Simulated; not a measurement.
Some values are withheld and marked by numbers in brackets.

### Lattice dynamics of CsGeBr3 (Pm-3m)

Symmetry: Pm-3m, No. 221, cubic system. The conventional cell has a = 5.470 Å, b = 5.470 Å, c = 5.470 Å, α = 90.00°, β = 90.00°, γ = 90.00°. Nearest to Cs lie 12 Br at 3.87 Å. Ge has 6 Br at 2.74 Å nearest. Nearest to Br lie 2 Ge at 2.74 Å and 4 Cs at 3.87 Å. Farther neighbours and most contacts between anions are not listed.

```
Cs Ge Br
1.0
     5.47021    0.00000    0.00000
     0.00000    5.47021    0.00000
     0.00000    0.00000    5.47021
Cs Ge Br
1 1 3
Direct
  0.00000 0.00000 0.00000
  0.50000 0.50000 0.50000
  0.50000 0.50000 0.00000
  0.50000 0.00000 0.50000
  0.00000 0.50000 0.50000
```

```yaml
method: DFT PBEsol, scalar-relativistic, plane waves, PAW; PAW set soft_1
program: unnamed code
settings_of_one_run: cutoff 420 eV, 12×12×12 k-mesh, fixed occupations, PAW set soft 1
cost: 5 runs, 11 min in all on 4 threads of Arm Neoverse V2, shared host (the runs of this entry)
notes: In doubt: the program warns that the response may not be converged on this k-mesh (in some of the runs), which bears on the force constants and all frequencies. The program’s warnings: field response mesh resolution. Spin-orbit coupling is left out, which can matter for the heavy elements here. The PAW files were made for PBE and serve the other functionals too. These are harmonic frequencies at zero temperature: anharmonic shifts, linewidths and thermal expansion are left out.
space_group_after_relaxation_within_0p01_a: Pm-3m
volume_per_atom: 32.7 Å³
gap_on_the_k_mesh: 0.335 eV
highest_optical_mode_at_the_zone_centre_no_lo_to_term: 75.8 cm⁻¹
top_of_the_zone_centre_spectrum_with_the_field: [1]
lowest_optical_zone_centre_mode: -61.2 cm⁻¹
imaginary_modes_at_gamma_the_only_wavevector_solved: yes
```

Fill in the bracketed values.

[1] top of the zone-centre spectrum with the field (CsGeBr3 (Pm-3m)): 159 cm⁻¹. With the macroscopic field of the longitudinal modes the top of the zone-centre spectrum lies at 159 cm⁻¹, against 76 cm⁻¹ without it.

[Logs are printed without paths, hosts, clocks, repeated set-up lines and the standing remarks that a program may print on its own settings, such as how far it seeks lower states.]

[Hosts, paths, dates, database ids (printed as entryN), source tags and the programs' standing remarks are cut or masked in the printed files.]
